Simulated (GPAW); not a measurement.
**Cost against accuracy in the optics of BaO**

How far do the settings move the optical read-outs of BaO? The cell comes from an older database entry, whose edges can differ from later determinations, mostly by under a per cent.

Program: GPAW 26.7.0. Level of theory: DFT, LDA, plane-wave PAW (GPAW data sets), scalar-relativistic, RPA, optical limit. Results are calculated unless marked as measured.

The database entry behind the starting cell differs from later determinations by our own check (about 0.7 % short), so it need not match the best structure at ambient conditions.

## Step 1: The starting structure

Symmetry: Fm-3m, No. 225, cubic system. The conventional cell has a = 5.500 Å, b = 5.500 Å, c = 5.500 Å, α = 90.00°, β = 90.00°, γ = 90.00°. Nearest to Ba lie 6 O at 2.75 Å. Nearest to O lie 6 Ba at 2.75 Å. Farther neighbours and most contacts between anions are not listed.

Coordinates:

```cif
data_structure
_symmetry_space_group_name_H-M 'P 1'
_symmetry_Int_Tables_number 1
_cell_length_a 3.8891
_cell_length_b 3.8891
_cell_length_c 3.8891
_cell_angle_alpha 60.000
_cell_angle_beta 60.000
_cell_angle_gamma 60.000
_cell_volume 41.59
loop_
_atom_site_label
_atom_site_type_symbol
_atom_site_fract_x
_atom_site_fract_y
_atom_site_fract_z
_atom_site_occupancy
Ba1 Ba 0.00000 0.00000 0.00000 1
O2 O 0.50000 0.50000 0.50000 1
```

## Step 2: Ground state

First the ground state: is it a metal or has it a gap?

This step: DFT, LDA, plane-wave PAW (GPAW data sets), scalar-relativistic, ground state (GPAW 26.7.0).

File gs.py:

```python
from ase import Atoms
from ase.dft.bandgap import bandgap
from gpaw import GPAW, PW, FermiDirac

atoms = Atoms(['Ba', 'O'],
              cell=[[0.000000000000, 2.750000000000, 2.750000000000],
                    [2.750000000000, 0.000000000000, 2.750000000000],
                    [2.750000000000, 2.750000000000, 0.000000000000]],
              scaled_positions=[[0.000000000000, 0.000000000000, 0.000000000000],
                                [0.500000000000, 0.500000000000, 0.500000000000]],
              pbc=[True, True, True])
atoms.calc = GPAW(mode=PW(500), xc='LDA', kpts={'size': (7, 7, 7), 'gamma': True},
                  occupations=FermiDirac(0.05), maxiter=150, txt='gs.txt')
print('energy (eV)', atoms.get_potential_energy())
print('Fermi level (eV)', atoms.calc.get_fermi_level())
print('valence electrons', atoms.calc.get_number_of_electrons())
print('gap (eV)', bandgap(atoms.calc, output=None)[0])
print('direct gap (eV)', bandgap(atoms.calc, direct=True, output=None)[0])
atoms.calc.write('gs.gpw')
```

The run is started by

```console
$ OMP_NUM_THREADS=1 python gs.py
```

Numbers of over 12 decimals in the logs are rounded to 6 here.

The program printed:

```text
__  _  _
 | _ |_)|_||  |
 |__||  | ||/\| - 26.7.0

Versions:
  Python: 3.12.14
  ASE:    3.29.0
  Numpy:  2.5.5
  Scipy:  1.18.1
  Libxc:  7.0.0

Input parameters:
  mode=PW(ecut=500.0),
  kpts=MonkhorstPack(size=(7, 7, 7), gamma=True),
  maxiter=150,
  occupations=Occupations(name='fermi-dirac', width=0.05, fixmagmom=False),
  xc=XC(name='LDA')

Diagonalizing LCAO Hamiltonian
Converting LCAO to pw mode

[...]
|          7 |         6.544 |     2.000 |
|          8 |        10.397 |     0.000 |

Gap: 1.931 eV
Transition (v -> c):
  (s=0, k=15, n=7, [0.43, 0.43, -0.14]) -> (s=0, k=16, n=8, [0.43, 0.43, 0.00])
Direct/indirect transitions are different
Direct gap: 2.100 eV
Transition at: (s=0, k=16, n=7, [0.43, 0.43, 0.00])

--- standard output ---
energy (eV) -12.914611
Fermi level (eV) 7.924184
valence electrons 16.0
gap (eV) 1.931130
direct gap (eV) 2.100477
[key lines of the parts left out:]
Converged in 11 steps
Free energy:     -12.914611
dipole moment: (-33.197663, -33.197663, -33.197663)  # |e|*Ang
```

It took 5 s on 1 thread of Arm Neoverse V2, shared host; peak memory 0.13 GiB.

Read-outs, printed or worked out from the files:

- energy: -12.91 eV
- Fermi energy: 7.924 eV
- gap on the k-mesh: 1.931 eV
- direct gap on the mesh: 2.100 eV
- electrons: 16

There is a gap, 1.93 eV on this mesh (points off the mesh can give less), so no carriers' term is needed.

## Step 3: Bands for the response

The response needs many more empty bands than the density does.

This step: DFT, LDA, plane-wave PAW (GPAW data sets), scalar-relativistic, bands at fixed density (GPAW 26.7.0).

File nscf.py:

```python
from ase.dft.bandgap import bandgap
from gpaw import GPAW, FermiDirac

calc = GPAW('gs.gpw').fixed_density(kpts={'size': (16, 16, 16), 'gamma': True}, nbands=36, convergence={'bands': 30},
                                    occupations=FermiDirac(0.001), txt='nscf.txt')
print('gap (eV)', bandgap(calc, output=None)[0])
print('direct gap (eV)', bandgap(calc, direct=True, output=None)[0])
print('top band over the Fermi level (eV)', min(calc.get_eigenvalues(kpt=k)[29] for k in range(len(calc.get_ibz_k_points()))) - calc.get_fermi_level())
calc.write('full.gpw', mode='all')
```

The run is started by

```console
$ OMP_NUM_THREADS=1 python nscf.py
```

The program printed:

```text
Diagonalizing LCAO Hamiltonian
Converting LCAO to pw mode
convergence criteria:
- Maximum integral of absolute [eigenst]ate change: 4e-08 eV^2 / valence electron
maximum number of iterations: 150

SCF iterations
|iter     |      energy | eigst |  dens |
|iter:   1||             | +3.43 |       |
|iter:   2||             | +1.92 |       |
|iter:   3||             | +0.21 |       |
[...]
|iter:   9||             | -6.25 |       |
|iter:  10||             | -6.90 |       |
|iter:  11||             | -7.57c|       |
SCF steps: 11
  __  _  _
 | _ |_)|_||  |
 |__||  | ||/\| - 26.7.0

Versions:
  Python: 3.12.14
  ASE:    3.29.0
  Numpy:  2.5.5
  Scipy:  1.18.1
  Libxc:  7.0.0

Input parameters:
  mode=PW(ecut=500.0),
  convergence={'bands': 30},
  gpts=array([21, 21, 21]),
  kpts=MonkhorstPack(size=(16, 16, 16), gamma=True),
  maxiter=150,
  nbands=36,
  occupations=Occupations(name='fermi-dirac', width=0.001, fixmagmom=False),
  parallel={},
  xc=XC(name='LDA')

--- standard output ---
gap (eV) 1.777239
direct gap (eV) 1.777239
top band over the Fermi level (eV) 27.065359
```

Elapsed: 1.7 min, on 1 thread; peak memory 0.26 GiB.

This step gave:

* gap on the k-mesh: 1.777 eV
* direct gap on the mesh: 1.777 eV

## Step 4: Dielectric function, RPA

Local fields let the induced charge screen the field inside the cell, which as a rule lowers ε, most along directions where the density is uneven.

This step: DFT, LDA, plane-wave PAW (GPAW data sets), scalar-relativistic, RPA, optical limit (GPAW 26.7.0).

File df.py:

```python
from gpaw.response.df import DielectricFunction

df = DielectricFunction('full.gpw', frequencies={'type': 'nonlinear', 'domega0': 0.03, 'omega2': 8},
                        ecut=80,
                        eta=0.1,
                        nbands=30,
                        txt='df.txt')
for direction in ['x']:
    df.get_dielectric_function(xc='RPA', direction=direction, filename=f'df_{direction}.csv')
```

The run is started by

```console
$ OMP_NUM_THREADS=1 python df.py
```

The program printed:

```text
Using integrator: PointIntegrator
NonLinearFrequencyDescriptor(from 0.000 to 59.487 eV, 487 points)
Nonperiodic BCs:  [False False False]
Using integrator: PointIntegrator
NonLinearFrequencyDescriptor(from 0.000 to 59.487 eV, 487 points)
Nonperiodic BCs:  [False False False]

Calculating chi0 body with:
    Ground state adapter containing:
    Number of spins: 1
    Number of kpoints: 4096
    Number of irreducible kpoints: 145
    Number of completely occupied states: 8
    Number of partially occupied states: 8

    Linear response parametrization:
    q_c: [0.0, 0.0, 0.0]
[...]
Calculating chi0 optical extensions with:
    Ground state adapter containing:
    Number of spins: 1
    Number of kpoints: 4096
    Number of irreducible kpoints: 145
    Number of completely occupied states: 8
    Number of partially occupied states: 8

    Linear response parametrization:
    Number of frequency points: 487
    Planewave cutoff: 80.0
    Number of bands: 30
    Number of planewaves: 65
    Broadening (eta): 0.1
Integrating chi0 head and wings.

Symmetries of q_c:
    Direct symmetries (Uq -> q): 48
    Indirect symmetries (TUq -> q): 0
In total 48 allowed symmetries.

145 groups of equivalent kpoints. 96.4599609375% reduction.

Integral kind: spectral function wings
```

The job ended after 15 s (1 thread; peak memory 0.32 GiB).

This step gave:

- electronic dielectric constant ε∞, mean over x, y and z (by symmetry where fewer were run): 4.185
- main peak of Im epsilon, first axis: 7.700 eV

The Im ε, E ∥ x has structure finer than the step of the table below, so its rows give means over 0.5 eV, whole bins alone (the curve runs from 0 to 25.0 eV). Peaks (eV: height): 6.44: 4.55, 7.73: 6.00, 21.75: 2.96.

Values under the direct gap are tails of Lorentzian lines. Table of Im ε, E ∥ x by photon energy; means over each step:

| photon energy (eV) | Im ε, E ∥ x |
| --- | --- |
| 0.5 | 0.0102 |
| 1.0 | 0.0240 |
| 1.5 | 0.0551 |
| 2.0 | 0.338 |
| 2.5 | 0.811 |
| 3.0 | 0.896 |
| 3.5 | 0.957 |
| 4.0 | 1.21 |
| 4.5 | 1.63 |
| 5.0 | 2.02 |
| 5.5 | 2.48 |
| 6.0 | 3.32 |
| 6.5 | 4.31 |
| 7.0 | 3.97 |
| 7.5 | 5.26 |
| 8.0 | 5.25 |
| 8.5 | 4.03 |
| 9.0 | 3.63 |
| 9.5 | 3.01 |
| 10.0 | 2.15 |
| 10.5 | 1.43 |
| 11.0 | 0.962 |
| 11.5 | 0.847 |
| 12.0 | 1.37 |
| 12.5 | 1.29 |
| 13.0 | 1.35 |
| 13.5 | 1.36 |
| 14.0 | 1.21 |
| 14.5 | 1.29 |
| 15.0 | 1.52 |
| 15.5 | 1.59 |
| 16.0 | 1.37 |
| 16.5 | 1.44 |
| 17.0 | 1.48 |
| 17.5 | 1.27 |
| 18.0 | 1.22 |
| 18.5 | 1.35 |
| 19.0 | 1.51 |
| 19.5 | 1.42 |
| 20.0 | 1.36 |
| 20.5 | 1.37 |
| 21.0 | 1.71 |
| 21.5 | 2.46 |
| 22.0 | 2.63 |
| 22.5 | 1.87 |
| 23.0 | 1.36 |
| 23.5 | 1.17 |
| 24.0 | 0.978 |
| 24.5 | 0.762 |

## Step 5: Bootstrap kernel with scissors of 1.5 eV

The bootstrap kernel takes its long-range strength from the dielectric function itself, with no typed parameter.

This step: DFT, LDA, plane-wave PAW (GPAW data sets), scalar-relativistic, linear-response TDDFT with the bootstrap kernel, optical limit (GPAW 26.7.0).

Changes to df.py since step 4:

```diff
@@ -6,4 +6,5 @@
                         nbands=30,
+                        eshift=1.5,
                         txt='df.txt')
 for direction in ['x']:
-    df.get_dielectric_function(xc='RPA', direction=direction, filename=f'df_{direction}.csv')
+    df.get_dielectric_function(xc='Bootstrap', direction=direction, filename=f'df_{direction}.csv')
```

The run is started by

```console
$ OMP_NUM_THREADS=1 python df.py
```

The program printed:

```text
Using integrator: PointIntegrator
NonLinearFrequencyDescriptor(from 0.000 to 59.487 eV, 487 points)
Nonperiodic BCs:  [False False False]
Using integrator: PointIntegrator
NonLinearFrequencyDescriptor(from 0.000 to 59.487 eV, 487 points)
Nonperiodic BCs:  [False False False]

Calculating chi0 body with:
    Ground state adapter containing:
    Number of spins: 1
    Number of kpoints: 4096
    Number of irreducible kpoints: 145
    Number of completely occupied states: 8
    Number of partially occupied states: 8

    Linear response parametrization:
    q_c: [0.0, 0.0, 0.0]
[...]
Calculating chi0 optical extensions with:
    Ground state adapter containing:
    Number of spins: 1
    Number of kpoints: 4096
    Number of irreducible kpoints: 145
    Number of completely occupied states: 8
    Number of partially occupied states: 8

    Linear response parametrization:
    Number of frequency points: 487
    Planewave cutoff: 80.0
    Number of bands: 30
    Number of planewaves: 65
    Broadening (eta): 0.1
Integrating chi0 head and wings.

Symmetries of q_c:
    Direct symmetries (Uq -> q): 48
    Indirect symmetries (TUq -> q): 0
In total 48 allowed symmetries.

145 groups of equivalent kpoints. 96.4599609375% reduction.

Integral kind: spectral function wings
```

The job ended after 15 s (1 thread; peak memory 0.32 GiB).

This step gave:

| Item | Value |
| --- | --- |
| electronic dielectric constant ε∞, mean over x, y and z (by symmetry where fewer were run) | 4.358 |
| main peak of Im epsilon, first axis | 7.652 eV |

The Im ε has structure finer than the step of the table below, so its rows give means over 1 eV, whole bins alone (the curve runs from 0 to 25.0 eV). Peaks (eV: height): base run 6.4: 4.55, 7.7: 6.00, 21.8: 2.96; bootstrap kernel with scissors of 1.5 eV 7.7: 6.88, 9.0: 6.57, 23.2: 2.85.

The runs together. Table of Im ε by photon energy; means over each step:

| photon energy (eV) | base run | bootstrap kernel with scissors of 1.5 eV |
| --- | --- | --- |
| 1 | 0.0257 | 0.0136 |
| 2 | 0.371 | 0.0353 |
| 3 | 0.899 | 0.154 |
| 4 | 1.25 | 1.41 |
| 5 | 2.02 | 1.86 |
| 6 | 3.38 | 3.22 |
| 7 | 4.26 | 4.82 |
| 8 | 5.10 | 6.08 |
| 9 | 3.62 | 5.79 |
| 10 | 2.15 | 3.47 |
| 11 | 1.000 | 2.41 |
| 12 | 1.25 | 1.21 |
| 13 | 1.33 | 0.944 |
| 14 | 1.25 | 1.38 |
| 15 | 1.52 | 1.36 |
| 16 | 1.42 | 1.42 |
| 17 | 1.42 | 1.56 |
| 18 | 1.25 | 1.49 |
| 19 | 1.46 | 1.30 |
| 20 | 1.36 | 1.43 |
| 21 | 1.75 | 1.45 |
| 22 | 2.54 | 1.51 |
| 23 | 1.39 | 2.36 |
| 24 | 0.974 | 1.48 |

ε∞ goes from 4.18 to 4.36 and the main peak goes from 7.70 to 7.65 eV, at about the same cost with the bands' step included (this step alone took 15 s, against 15 s). Kernel and scissors change together here, so their effects are mixed.

## Step 6: One more variant

In this try the input is made faulty on purpose, to show what that does.

This step: DFT, LDA, plane-wave PAW (GPAW data sets), scalar-relativistic, RPA, optical limit (GPAW 26.7.0).

File df.py:

```python
from gpaw.response.df import DielectricFunction

df = DielectricFunction('full.gpw', frequencies={'type': 'nonlinear', 'domega0': 0.03, 'omega2': 8},
                        ecut=80,
                        eta=0.1,
                        nbands=30,
                        txt='df.txt')
for direction in ['w']:
    df.get_dielectric_function(xc='RPA', direction=direction, filename=f'df_{direction}.csv')
```

The run is started by

```console
$ OMP_NUM_THREADS=1 python df.py
```

The program printed:

```text
Using integrator: PointIntegrator
NonLinearFrequencyDescriptor(from 0.000 to 59.487 eV, 487 points)
Nonperiodic BCs:  [False False False]
Using integrator: PointIntegrator
NonLinearFrequencyDescriptor(from 0.000 to 59.487 eV, 487 points)
Nonperiodic BCs:  [False False False]

Calculating chi0 body with:
    Ground state adapter containing:
    Number of spins: 1
    Number of kpoints: 4096
    Number of irreducible kpoints: 145
    Number of completely occupied states: 8
    Number of partially occupied states: 8

    Linear response parametrization:
    q_c: [0.0, 0.0, 0.0]
    Number of frequency points: 487
    Planewave cutoff: 80.0
    Number of bands: 30
    Number of planewaves: 65
    Broadening (eta): 0.1

Integrating chi0 body.

Symmetries of q_c:
    Direct symmetries (Uq -> q): 48
    Indirect symmetries (TUq -> q): 0
In total 48 allowed symmetries.

145 groups of equivalent kpoints. 96.4599609375% reduction.

Integral kind: spectral function

Calculating chi0 optical extensions with:
    Ground state adapter containing:
    Number of spins: 1
    Number of kpoints: 4096
    Number of irreducible kpoints: 145
    Number of completely occupied states: 8
    Number of partially occupied states: 8

    Linear response parametrization:
    Number of frequency points: 487
    Planewave cutoff: 80.0
    Number of bands: 30
    Number of planewaves: 65
    Broadening (eta): 0.1
Integrating chi0 head and wings.

Symmetries of q_c:
    Direct symmetries (Uq -> q): 48
    Indirect symmetries (TUq -> q): 0
In total 48 allowed symmetries.

145 groups of equivalent kpoints. 96.4599609375% reduction.

Integral kind: spectral function wings

--- standard output ---
[traceback left out]
KeyError: 'w'
```

Wall time 15 s (1 thread); peak memory 0.32 GiB.

The run ended with an error.

The fault put into the input: a direction that is no axis.

The base run's input doesn't have this fault.

## Step 7: Broadening, 0.5 eV

Only the lines' width or shape changes, not the transitions.

File df.py:

```python
from gpaw.response.df import DielectricFunction

df = DielectricFunction('full.gpw', frequencies={'type': 'nonlinear', 'domega0': 0.03, 'omega2': 8},
                        ecut=80,
                        eta=0.5,
                        nbands=30,
                        txt='df.txt')
for direction in ['x']:
    df.get_dielectric_function(xc='RPA', direction=direction, filename=f'df_{direction}.csv')
```

The run is started by

```console
$ OMP_NUM_THREADS=1 python df.py
```

The program printed:

```text
Using integrator: PointIntegrator
NonLinearFrequencyDescriptor(from 0.000 to 59.487 eV, 487 points)
Nonperiodic BCs:  [False False False]
Using integrator: PointIntegrator
NonLinearFrequencyDescriptor(from 0.000 to 59.487 eV, 487 points)
Nonperiodic BCs:  [False False False]

Calculating chi0 body with:
    Ground state adapter containing:
    Number of spins: 1
    Number of kpoints: 4096
    Number of irreducible kpoints: 145
    Number of completely occupied states: 8
    Number of partially occupied states: 8

    Linear response parametrization:
    q_c: [0.0, 0.0, 0.0]
[...]
Calculating chi0 optical extensions with:
    Ground state adapter containing:
    Number of spins: 1
    Number of kpoints: 4096
    Number of irreducible kpoints: 145
    Number of completely occupied states: 8
    Number of partially occupied states: 8

    Linear response parametrization:
    Number of frequency points: 487
    Planewave cutoff: 80.0
    Number of bands: 30
    Number of planewaves: 65
    Broadening (eta): 0.5
Integrating chi0 head and wings.

Symmetries of q_c:
    Direct symmetries (Uq -> q): 48
    Indirect symmetries (TUq -> q): 0
In total 48 allowed symmetries.

145 groups of equivalent kpoints. 96.4599609375% reduction.

Integral kind: spectral function wings
```

It took 15 s on 1 thread; peak memory 0.32 GiB.

Numbers from this step:

```
electronic dielectric constant ε∞, mean over x, y and z (by symmetry where fewer were run) : 4.162
main peak of Im epsilon, first axis                                                        : 7.745 eV
```

The Im ε has structure finer than the step of the table below, so its rows give means over 1 eV, whole bins alone (the curve runs from 0 to 25.0 eV). Peaks (eV: height): base run 6.4: 4.55, 7.7: 6.00, 21.8: 2.96; broadening, 0.5 eV 7.7: 4.41, 21.8: 2.12.

The runs together. Table of Im ε by photon energy; means over each step:

| photon energy (eV) | base run | broadening, 0.5 eV |
| --- | --- | --- |
| 1 | 0.0257 | 0.116 |
| 2 | 0.371 | 0.447 |
| 3 | 0.899 | 0.892 |
| 4 | 1.25 | 1.32 |
| 5 | 2.02 | 2.03 |
| 6 | 3.38 | 3.06 |
| 7 | 4.26 | 3.89 |
| 8 | 5.10 | 4.19 |
| 9 | 3.62 | 3.29 |
| 10 | 2.15 | 2.20 |
| 11 | 1.000 | 1.35 |
| 12 | 1.25 | 1.30 |
| 13 | 1.33 | 1.34 |
| 14 | 1.25 | 1.32 |
| 15 | 1.52 | 1.43 |
| 16 | 1.42 | 1.42 |
| 17 | 1.42 | 1.38 |
| 18 | 1.25 | 1.31 |
| 19 | 1.46 | 1.40 |
| 20 | 1.36 | 1.42 |
| 21 | 1.75 | 1.72 |
| 22 | 2.54 | 2.01 |
| 23 | 1.39 | 1.42 |
| 24 | 0.974 | 1.01 |

ε∞ goes from 4.18 to 4.16 and the main peak goes from 7.70 to 7.74 eV, at about the same cost with the bands' step included (this step alone took 15 s, against 15 s).

## Step 8: Fewer bands

Against step 4, at the same geometry, the band count changes.

How many empty bands does the window need?

Changes to df.py since step 7:

```diff
@@ -4,4 +4,4 @@
                         ecut=80,
-                        eta=0.5,
-                        nbands=30,
+                        eta=0.1,
+                        nbands=15,
                         txt='df.txt')
```

The run is started by

```console
$ OMP_NUM_THREADS=1 python df.py
```

The program printed:

```text
Using integrator: PointIntegrator
NonLinearFrequencyDescriptor(from 0.000 to 41.107 eV, 439 points)
Nonperiodic BCs:  [False False False]
Using integrator: PointIntegrator
NonLinearFrequencyDescriptor(from 0.000 to 41.107 eV, 439 points)
Nonperiodic BCs:  [False False False]

Calculating chi0 body with:
    Ground state adapter containing:
    Number of spins: 1
    Number of kpoints: 4096
    Number of irreducible kpoints: 145
    Number of completely occupied states: 8
    Number of partially occupied states: 8

    Linear response parametrization:
    q_c: [0.0, 0.0, 0.0]
[...]
Calculating chi0 optical extensions with:
    Ground state adapter containing:
    Number of spins: 1
    Number of kpoints: 4096
    Number of irreducible kpoints: 145
    Number of completely occupied states: 8
    Number of partially occupied states: 8

    Linear response parametrization:
    Number of frequency points: 439
    Planewave cutoff: 80.0
    Number of bands: 15
    Number of planewaves: 65
    Broadening (eta): 0.1
Integrating chi0 head and wings.

Symmetries of q_c:
    Direct symmetries (Uq -> q): 48
    Indirect symmetries (TUq -> q): 0
In total 48 allowed symmetries.

145 groups of equivalent kpoints. 96.4599609375% reduction.

Integral kind: spectral function wings
```

It took 8.2 s on 1 thread; peak memory 0.31 GiB.

Numbers from this step:

- electronic dielectric constant ε∞, mean over x, y and z (by symmetry where fewer were run): 4.084
- main peak of Im epsilon, first axis: 7.705 eV

The runs together. The Im ε by photon energy; read off at these points:

| photon energy (eV) | base run | fewer bands |
| --- | --- | --- |
| 0.0 | 0 | 0 |
| 1.0 | 0.0235 | 0.0239 |
| 2.0 | 0.295 | 0.300 |
| 3.0 | 0.879 | 0.900 |
| 4.0 | 1.16 | 1.19 |
| 5.0 | 2.14 | 2.18 |
| 6.0 | 3.14 | 3.19 |
| 6.4 | 4.39 | 4.45 |
| 7.0 | 3.75 | 3.79 |
| 7.7 | 6.00 | 6.09 |
| 8.0 | 5.46 | 5.59 |
| 9.0 | 3.66 | 3.78 |
| 10.0 | 2.18 | 2.31 |
| 11.0 | 0.903 | 0.982 |
| 12.0 | 1.40 | - |
| 13.0 | 1.34 | - |
| 14.0 | 1.20 | - |
| 15.0 | 1.51 | - |
| 15.4 | 1.69 | - |
| 16.0 | 1.35 | - |
| 17.0 | 1.51 | - |
| 18.0 | 1.20 | - |
| 19.0 | 1.53 | - |
| 20.0 | 1.37 | - |
| 21.0 | 1.70 | - |
| 21.8 | 2.93 | - |
| 22.0 | 2.60 | - |
| 23.0 | 1.37 | - |
| 24.0 | 0.987 | - |

ε∞ goes from 4.18 to 4.08 and the main peak hardly moves (7.700 to 7.705 eV), at about the same cost with the bands' step included (this step alone took 8.2 s, against 15 s).

[end of part 1 of 2]

[Machine, clock and banner lines and Python warnings are left out of the logs.]

[Logs are printed without paths, hosts, clocks, repeated set-up lines and the standing remarks that a program may print on its own settings, such as how far it seeks lower states.]

[Hosts, paths, dates, database ids (printed as entryN), source tags and the programs' standing remarks are cut or masked in the printed files.]
